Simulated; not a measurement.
## Vibrations at H_i in YOF (P4/nmm)

Aim: the vibrational modes that H_i brings to YOF (P4/nmm) at charge +1. Model: a cell of 48 host atoms with 1 H put in, relaxed beforehand.

Program: an electronic-structure code. Level of theory: plane-wave PAW DFT, LDA; finite-displacement force constants among the atoms nearest to a defect, the others at rest. Results are calculated unless marked as measured.

### 1. The structure

The cell holds 49 atoms: 16 Y, 16 O, 16 F and 1 H. Its edges and angles: a = 7.541 Å, b = 7.541 Å, c = 10.711 Å, α = 90.0°, β = 90.0°, γ = 90.0°. It derives from YOF (space group P4/nmm). Nearest the centre at fractional (0.612, 0.500, 0.703): H49 at 0.14 Å, O45 at 0.88 Å, O46 at 2.14 Å, Y43 at 2.14 Å, O34 at 2.15 Å, F48 at 2.31 Å, Y44 at 2.31 Å, Y32 at 2.32 Å. The cell carries charge +1.

Structure file:

```xyz
49
Lattice="7.5415 0.0000 0.0000 0.0000 7.5415 0.0000 0.0000 0.0000 10.7107" Properties=species:S:1:pos:R:3 pbc="T T T"
Y     1.8718   -0.0041    3.8066
Y     0.0136    1.8748    1.5575
O     0.0002   -0.0040    2.6784
O     1.8945    1.8757    2.6852
F     1.8925    1.8874   -0.0012
F     0.0121   -0.0043   -0.0041
Y     1.8614   -0.0039    9.2071
Y    -0.0246    1.8860    6.8892
O    -0.0200   -0.0040    8.0402
O     1.9013    1.8964    8.0405
F     1.8731    1.8963    5.3641
F     0.0260   -0.0040    5.3704
Y     1.8957    3.7667    3.8143
Y     0.0136    5.6587    1.5574
O     0.0127    3.7667    2.6817
O     1.8944    5.6577    2.6852
F     1.8930    5.6459   -0.0014
F     0.0529    3.7667   -0.0008
Y     1.8701    3.7668    9.2026
Y    -0.0245    5.6474    6.8893
O     0.0126    3.7668    8.0775
O     1.9013    5.6371    8.0405
F     1.8730    5.6369    5.3642
F    -0.0463    3.7665    5.3866
Y     5.6721   -0.0040    3.8081
Y     3.7744    1.8713    1.5432
O     3.7785   -0.0041    2.6844
O     5.6622    1.8864    2.6779
F     5.6958    1.8790    0.0038
F     3.7832   -0.0038   -0.0136
Y     5.6514   -0.0040    9.1833
Y     3.7109    1.7568    6.8225
O     3.7606   -0.0040    8.0291
O     5.6086    1.9377    8.0324
F     5.6387    1.8289    5.3669
F     3.7189   -0.0042    5.3509
Y     5.6543    3.7669    3.8116
Y     3.7744    5.6622    1.5432
O     3.7679    3.7668    2.6549
O     5.6623    5.6472    2.6778
F     5.6953    5.6540    0.0038
F     3.7952    3.7662   -0.0750
Y     5.7759    3.7667    9.3242
Y     3.7109    5.7767    6.8226
O     3.8197    3.7667    7.9125
O     5.6086    5.5957    8.0324
F     5.6388    5.7045    5.3669
F     3.8142    3.7666    5.3635
H     4.6555    3.7670    7.3962
```

The cell's shortest repeat is 7.5 Å.

### 2. Vibrational modes, charge +1

Forces under small displacements give the force constants. A mode that lives on the defect needs only the atoms around it, at up to six displacements each.

The 8 atoms nearest to the defect's light atom are displaced in turn, the others stay at rest.

Contents of phon.qp1/input.yaml:

```yaml
crystal:
  lattice:
    - [7.54145302, 0.0, 0.0]
    - [0.0, 7.54145302, 0.0]
    - [0.0, 0.0, 10.71065542]
  atoms:
    - { symbol: "Y", position: [0.24820252033, -0.0005380364, 0.35540008358] }
    - { symbol: "Y", position: [0.00179851131, 0.24860200114, 0.14541540903] }
    - { symbol: O, position: [2.809352e-05, -0.00052894719, 0.25007316304] }
    - { symbol: O, position: [0.25120587294, 0.24872232177, 0.25070793551] }
    - { symbol: F, position: [0.25094921054, 0.25026783063, -0.00010960409] }
    - { symbol: F, position: [0.00160791479, -0.00057610372, -0.00038405567] }
    - { symbol: "Y", position: [0.24682712367, -0.0005230102, 0.85961901128] }
    - { symbol: "Y", position: [-0.00326654125, 0.25008686364, 0.64321255363] }
    - { symbol: O, position: [-0.00265496905, -0.00053519819, 0.75066989118] }
    - { symbol: O, position: [0.25211513099, 0.25146715789, 0.75070226097] }
    - { symbol: F, position: [0.24836975651, 0.25144820128, 0.50082133246] }
    - { symbol: F, position: [0.00344591238, -0.00053426626, 0.50140846258] }
    - { symbol: "Y", position: [0.25136540849, 0.49946159445, 0.35612492226] }
    - { symbol: "Y", position: [0.00180565395, 0.75034320006, 0.14540876073] }
    - { symbol: O, position: [0.00167938653, 0.49947006141, 0.25038140197] }
    - { symbol: O, position: [0.25119790957, 0.75021489414, 0.25070124252] }
    - { symbol: F, position: [0.25100971762, 0.74864342537, -0.00012816931] }
    - { symbol: F, position: [0.00701686089, 0.49946376599, -7.201717e-05] }
    - { symbol: "Y", position: [0.24797437608, 0.49947546762, 0.85920341356] }
    - { symbol: "Y", position: [-0.00324558454, 0.74884436517, 0.6432199294] }
    - { symbol: O, position: [0.00167730868, 0.49947547676, 0.75415246617] }
    - { symbol: O, position: [0.25211836122, 0.7474854819, 0.75070451723] }
    - { symbol: F, position: [0.24835924454, 0.74745165006, 0.5008247564] }
    - { symbol: F, position: [-0.00614096685, 0.499443735, 0.502915768] }
    - { symbol: "Y", position: [0.75211776578, -0.00053219656, 0.35554773221] }
    - { symbol: "Y", position: [0.50048164025, 0.24813963756, 0.14407994892] }
    - { symbol: O, position: [0.50103420136, -0.00053767125, 0.25062878067] }
    - { symbol: O, position: [0.75081137066, 0.25013331451, 0.25002351135] }
    - { symbol: F, position: [0.75526836494, 0.24915430022, 0.0003539657] }
    - { symbol: F, position: [0.50164894123, -0.00050947198, -0.00127321766] }
    - { symbol: "Y", position: [0.74938234387, -0.00053227577, 0.85739422636] }
    - { symbol: "Y", position: [0.49206190625, 0.23294921313, 0.63697992742] }
    - { symbol: O, position: [0.4986598435, -0.00052953261, 0.74963454598] }
    - { symbol: O, position: [0.74370816617, 0.25693378758, 0.74994560789] }
    - { symbol: F, position: [0.74769267485, 0.24251095489, 0.50108113533] }
    - { symbol: F, position: [0.49313383601, -0.00055731815, 0.49958806024] }
    - { symbol: "Y", position: [0.74976090242, 0.49948730037, 0.35587076132] }
    - { symbol: "Y", position: [0.50048163993, 0.75080771744, 0.14407968377] }
    - { symbol: O, position: [0.49962829844, 0.49948060656, 0.24787154339] }
    - { symbol: O, position: [0.75082339183, 0.74881926147, 0.25001568665] }
    - { symbol: F, position: [0.75520216263, 0.7497175254, 0.00035843274] }
    - { symbol: F, position: [0.50324568615, 0.499402669, -0.00700222084] }
    - { symbol: "Y", position: [0.76588929579, 0.4994638877, 0.87055220971] }
    - { symbol: "Y", position: [0.4920622674, 0.76599044375, 0.63698846207] }
    - { symbol: O, position: [0.50649555192, 0.49946458408, 0.73874787241] }
    - { symbol: O, position: [0.74369893524, 0.74199351487, 0.74994920234] }
    - { symbol: F, position: [0.74770527114, 0.75641945563, 0.50107819893] }
    - { symbol: F, position: [0.50576709382, 0.49944762177, 0.50076169024] }
    - { symbol: H, position: [0.61732384477, 0.49950787482, 0.69054513911] }
  host:
    repeats: [2, 2, 2]
    atoms:
      - { symbol: "Y", position: [0.5, 0.0, 0.71316734] }
      - { symbol: "Y", position: [0.0, 0.5, 0.28683266] }
      - { symbol: O, position: [0.0, 0.0, 0.5] }
      - { symbol: O, position: [0.5, 0.5, 0.5] }
      - { symbol: F, position: [0.5, 0.5, 0.0] }
      - { symbol: F, position: [0.0, 0.0, 0.0] }
total_charge: 1
basis:
  ecutwfc: 420
  xc_grid: 2
hamiltonian:
  xc: lda
kpoints:
  mp_grid: { grid: [1, 1, 1] }
scf:
  occupations: { method: fermi_dirac, width: 0.01 }
  max_iter: 60
output: {}
checkpoint:
  read: "../qp1.relax_smeared.run"
  write: "../phon.qp1.run"
  compress: false
  write_wavefunctions: false
  write_every: 100000
phonons:
  supercell: [1, 1, 1]
  displaced_sites: [31, 33, 42, 43, 44, 45, 47, 48]
```

The run is started by

```sh
dft run input.yaml --threads 4 --pin off --max-ram 7536MiB --backend cpu --events-out ev --progress --plain --runs-dir out
```

Numbers of over 12 decimals in the logs are rounded to 6 here.

Log:

```text
[... repeated set-up lines and file paths are left out, and long positions are rounded to six places ...]
Engine: dft, x86_64-unknown-linux-gnu
Pseudopotentials: kind: paw
Pseudopotential: Y, paw, valence charge 11, recommended cutoff 420 eV (normal), Y.paw
Pseudopotential: O, paw, valence charge 6, recommended cutoff 420 eV (normal), O.paw
Pseudopotential: F, paw, valence charge 7, recommended cutoff 420 eV (normal), F.paw
Pseudopotential: H, paw, valence charge 1, recommended cutoff 420 eV (normal), H.paw
Functional definition: SPW92
  exchange = slater_x
  correlation = pw_c
Crystal: 49 atoms, lattice volume = 609.153 Å³
Basis set: ecut = 420 eV, 11907 PW (Γ), exchange–correlation on 108×108×144 points (8 copies of the dense FFT grid, shifted against one another)
Bands: 241, of which v1, the nominal top of the filled ones, is band 192 counted from 1 (191 counted from 0)
Symmetry: 1 space group operations
k-points: 1
Non-local potential: Y, projectors of the file, l = 0: 3, l = 1: 2, l = 2: 2, l = 3: 1
Non-local potential: O, projectors of the file, l = 0: 2, l = 1: 2, l = 2: 1
Non-local potential: F, projectors of the file, l = 0: 2, l = 1: 2, l = 2: 1
Non-local potential: H, projectors of the file, l = 0: 2, l = 1: 1
PAW form: soft (Blöchl's): semilocal exchange-correlation on the pseudo side does not see the compensation charge
PAW frozen core: Y, regenerated for the run's functional, and the local potential with it (the file was generated under x = pbe(κ = 0.804, μ = 0.219515), c = pbe(β = 0.066725))
PAW frozen core: O, regenerated for the run's functional, and the local potential with it (the file was generated under x = pbe(κ = 0.804, μ = 0.219515), c = pbe(β = 0.066725))
PAW frozen core: F, regenerated for the run's functional, and the local potential with it (the file was generated under x = pbe(κ = 0.804, μ = 0.219515), c = pbe(β = 0.066725))
PAW one-centre angular grid: Y, 590 points (default); XC on 64 Gauss nodes
PAW one-centre angular grid: O, 110 points (default); XC on 64 Gauss nodes
PAW one-centre angular grid: F, 110 points (default); XC on 64 Gauss nodes
PAW one-centre angular grid: H, 110 points (default); XC on 64 Gauss nodes
Initial density: read from a saved state, or passed on in memory by an earlier SCF of this step, an earlier step, the calling program or the single point that the run made first
Stability of the state it starts from, as read at its close in the unpolarized treatment: not read negative (Ritz values of 1 − χ₀K, real part plus size of imaginary part, from 1.0 to 1.4, by its mixing steps under no symmetry)
Initial wavefunctions: those read from a saved state, or passed on in memory by an earlier step or the calling program
Functional: x = slater, c = lda
iter 1 solved again at ethr=1.17e-11 eV; its pass at ethr=3.10e-3 eV (dr2=4.50e-8 eV) is discarded
SCF iter   1: F=—  HF=-81643.717708 eV  |F-HF|=—  |Δ(HF+E_count)|=         —  Δρ=2.88e-6  dr2=4.49e-8  ethr=1.17e-11  ⟨swp⟩=2.0  Hψ=675  notcnv=0
preconditioner: auto → Resta (q_TF=auto, 2.526 Å⁻¹)  ε∞=3.8  [insulator: Δε(μ)=4.768 eV  Ē_g=16.966 eV  σ=0.010 eV  W_gap=1.00  n_scr=156 (ndim 8)  ℏωp=28.2 eV  f_vac=0.056  D(μ)=0.00/eV (n_scr^D=0)  ε∞_Penn≈3.8]
SCF iter   2: F=—  HF=-81643.717708 eV  |F-HF|=—  |Δ(HF+E_count)|=   2.65e-9  Δρ=1.44e-6  dr2=1.42e-8  ethr=1.17e-11  ⟨swp⟩=2.0  Hψ=348  notcnv=0
SCF iter   3: F=—  HF=-81643.717708 eV  |F-HF|=—  |Δ(HF+E_count)|=  3.20e-10  Δρ=8.30e-7  dr2=4.90e-9  ethr=3.70e-12  ⟨swp⟩=2.0  Hψ=348  notcnv=0
SCF iter   4: F=—  HF=-81643.717708 eV  |F-HF|=—  |Δ(HF+E_count)|=  2.47e-10  Δρ=1.93e-7  dr2=1.85e-10  ethr=1.28e-12  ⟨swp⟩=2.0  Hψ=349  notcnv=0
SCF iter   5: F=-81643.717708 eV  HF=-81643.717708 eV  |F-HF|=8.73e-11  |Δ(HF+E_count)|=    0.00e0  Δρ=1.12e-7  dr2=5.85e-11  ethr=1.00e-12  ⟨swp⟩=5.0  Hψ=772  notcnv=0
SCF 1 converged in 5 iterations: F = -81643.717708 eV  dr2 = 5.85e-11
[...]
SCF 7 converged in 4 iterations: F = -81643.717641 eV  dr2 = 5.00e-12
[...]
SCF 8 converged in 9 iterations: F = -81643.717663 eV  dr2 = 1.06e-12
[...]
SCF 9 converged in 4 iterations: F = -81643.717668 eV  dr2 = 4.43e-12
[...]
SCF 10 converged in 9 iterations: F = -81643.717642 eV  dr2 = 3.06e-12
[...]
SCF 11 converged in 4 iterations: F = -81643.717657 eV  dr2 = 2.86e-12
[...]
SCF 12 converged in 9 iterations: F = -81643.717671 eV  dr2 = 2.74e-12
[...]
SCF 13 converged in 4 iterations: F = -81643.717642 eV  dr2 = 4.84e-12
[...]
SCF 14 converged in 8 iterations: F = -81643.717710 eV  dr2 = 4.07e-12
[...]
SCF 45 converged in 4 iterations: F = -81643.717669 eV  dr2 = 3.07e-12
[...]
SCF 46 converged in 9 iterations: F = -81643.717668 eV  dr2 = 2.77e-12
[...]
SCF 47 converged in 4 iterations: F = -81643.717671 eV  dr2 = 4.17e-12
[...]
SCF 48 converged in 9 iterations: F = -81643.717643 eV  dr2 = 1.74e-12
[...]
SCF 49 converged in 4 iterations: F = -81643.717664 eV  dr2 = 4.34e-12
SCF converged after 5 iterations
Free energy (F): -81643.717708 eV
Harris-Foulkes:  -81643.717708 eV  (|F-HF|=8.73e-11)
Internal energy: -81643.717708 eV  (E = F + TS)
E sigma→0 (E₀):  -81643.717708 eV
Fermi energy:    11.057826 eV
--- Per-component energies (eV) ---
  E_band       = -1588.220279
  E_kinetic    = 11042.880094
  E_local      = -21684.825329  (includes V_loc(G=0)·N_el)
  E_nonlocal   = 2870.454376
  E_hartree    = 7552.126660
  E_xc         = -5203.699890
  E_vxc        = -6347.354204  (∫ρ·V_xc dr)
  E_paw        = -48950.546433  (= ΣΔE_a)
  E_vpaw       = -2573.700925  (= ΣTr[D̂ρ^β])
  E_aug_tail   = 0.072322  (compensation charges beyond the density's cutoff)
  E_ewald      = -27278.815651
  E_core_change = 8.636144  (= ΣΔE_core)
  E_smearing   = -0.000000  (= −TS)
  E_closure    = 0.000000  (closes the sum)
  E_deformation_potential = 18.955813  (in the stress; not in F)
  Σ components = -81643.717708   (vs F -81643.717708, Δ=0.00e0)
--- Forces (eV/Å), atoms counted from 1 ---
  atom   1  Y      0.00232007     0.00038749     0.00008227
  atom   2  Y      0.00008625     0.00148625    -0.00326437
  [... 18 atoms left out ...]
  atom  21  O     -0.00002547    -0.00046071    -0.00114708
  [... 10 atoms left out ...]
  atom  32  Y     -0.00062889     0.00351357     0.00644616
  [... 1 atom left out ...]
  atom  34  O     -0.00030239    -0.00247103    -0.00076085
  [... 8 atoms left out ...]
  atom  43  Y     -0.00249654    -0.00070795    -0.00432133
  atom  44  Y     -0.00103127    -0.00299076     0.00577647
  atom  45  O      0.00766121     0.00000019    -0.00078282
  atom  46  O      0.00020597     0.00232461    -0.00138294
  atom  47  F     -0.00084844     0.00204757     0.00034212
  atom  48  F      0.00581786     0.00054409    -0.00354333
  atom  49  H     -0.00513283    -0.00048678     0.00098554
  max |Σ_I F_I| component: 1.57e-6 eV/Å
--- Band table (eV) ---
  k-point 0: bands = ["-31.2137", "-31.1709", "-31.0496", "-31.0144", [... 233 left out ...] "16.3755", "16.3854", "16.4864", "16.8372"]
--- Phonons: 48 displaced members + reference (amplitude 0.0025 Å, Σ member SCF iterations 317) ---
  symmetry images taken by strict's conditions (phonons.symmetry_images: auto; settled by no image being taken that strict refuses)
  force constants formed among 8 of 49 sites (Y 31, O 33, Y 42, Y 43, O 44, O 45, F 47, H 48); the other 41 at rest. The modes move the named sites alone.
  the frequencies, the zero-point energy and the sums are of the block with the acoustic sum rule laid on its rows. Row sums over every site: 5.4e-4 eV/Å² at the most
  transpose residual: 4.7e-4 eV/Å²
  largest component of a force at the reference: 7.7e-3 eV/Å on a named site, 6.9e-3 eV/Å on a site at rest
  frequencies among the named sites at Γ of the cell (cm⁻¹): 126.59 163.65 168.70 178.49 195.01 198.31 209.41 213.50 236.74 241.77 256.85 281.99 317.31 328.22 380.60 391.52 433.60 435.68 484.43 511.64 514.38 800.61 997.95 3461.94
  unstable modes among the named sites: 0
  frequencies as built, with no sum rule (cm⁻¹): 126.59 163.65 168.70 178.49 195.01 198.31 209.40 213.50 236.74 241.77 256.85 281.99 317.31 328.21 380.59 391.51 433.60 435.68 484.43 511.64 514.38 800.61 997.91 3461.94
  zero-point energy: 0.714700 eV/cell   skipped modes (ω ≤ 0): 0
  not written: the harmonic force-constant file, the file of eigenvectors (these modes' are written with the force constants), the density of states and the dispersion, which are of every site
```

It took 82 s on 4 threads of Intel Xeon Platinum 8488C (Sapphire Rapids), shared host; peak memory 0.83 GiB; 4.8 min of CPU time.

Frequencies (cm⁻¹): 127, 164, 169, 178, 195, 198, 209, 214, 237, 242, 257, 282, 317, 328, 381, 392, 434, 436, 484, 512, 514, 801, 998, 3462.

The highest modes, neighbours within 0.3 cm⁻¹ together, with the atoms that hold the largest share of the mass-weighted motion:

```csv
mode (cm⁻¹),modes,mostly on,share
3462,1,H49,0.94
998,1,H49,0.98
801,1,H49,0.93
514,1,3 O atoms,0.97
512,1,3 O atoms,0.97
484,1,2 O atoms,0.96
436,1,3 O atoms,0.91
434,1,3 O atoms,0.99
392,1,3 O atoms,0.97
381,1,3 O atoms,0.60
328,1,3 O atoms,0.87
317,1,3 O atoms,0.85
```

Displacements in the mode at 3462 cm⁻¹, the longest set to 1:

```csv
atom,x,y,z
H49,0.85,0.00,-0.53
O45,-0.05,0.00,0.03
```

The same force constants with one atom's mass changed (harmonic; one of equivalent atoms and modes; a selection: the three modes with most weight on each atom were tried, and rows pass where the shift fits the atom's share). 0.113 u is the muon, whose zero-point motion makes the harmonic value poor.

```csv
atom,mass (u),new mass (u),mode (cm⁻¹),with the new mass (cm⁻¹),old over new
H49,1.008,0.113,3462,10044,0.345
H49,1.008,0.113,998,2946,0.339
H49,1.008,0.113,801,2316,0.346
H49,1.008,2.014,3462,2523,1.372
H49,1.008,2.014,998,715,1.396
H49,1.008,2.014,801,592,1.353
H49,1.008,3.016,3462,2121,1.633
H49,1.008,3.016,998,594,1.681
O45,15.999,17.999,514,500,1.028
O46,15.999,17.999,484,473,1.024
O46,15.999,17.999,434,419,1.034
O46,15.999,17.999,392,384,1.020
O45,15.999,17.999,381,371,1.025
O45,15.999,17.999,317,305,1.040
```

### 3. Summary of results

| Property | Result |
| --- | --- |
| atoms displaced | 8 |
| highest modes | 3462, 998, 801, 514 cm⁻¹ |
| highest mode lies on | H49, share 0.94 |

The highest mode among the displaced atoms lies at 3462 cm⁻¹, with a share of 0.94 on H49. More than 3 % above the host's highest zone-centre mode (618 cm⁻¹, from a linear-response run of the host's unit cell, which may be at another functional or a lower cutoff, so it is good to some per cent) lie 3462 cm⁻¹ (H49), 998 cm⁻¹ (H49), 801 cm⁻¹ (H49). A mode above the host's spectrum can't spread into the crystal, and holding atoms can only lower the highest mode, so that one is local unless the host has higher modes off the zone centre. In the relaxed cell the nearest neighbours of H49 are O45 at 0.98 Å, O46 at 2.16 Å and O34 at 2.16 Å. Deuterium moves the 3462 cm⁻¹ mode to 2523 cm⁻¹, a ratio of 1.372 against √2 = 1.414 for a hydrogen on a fixed wall. These values are harmonic: anharmonicity lowers a free stretch of hydrogen by some per cent, and for hydrogen in a short hydrogen bond or a bridge it is much larger. Limits: harmonic modes at zero temperature, the far atoms held, one cell of 49 atoms sampled at the zone centre, and LDA's own bond lengths, which move frequencies by a few per cent.

[Logs are printed without paths, hosts, clocks, repeated set-up lines and the standing remarks that a program may print on its own settings, such as how far it seeks lower states.]

[Hosts, paths, dates, database ids (printed as entryN), source tags and the programs' standing remarks are cut or masked in the printed files.]

[For some hosts the program warned that the k-mesh of the response run may be too coarse for force constants and the static dielectric constant; such warnings are not shown here.]
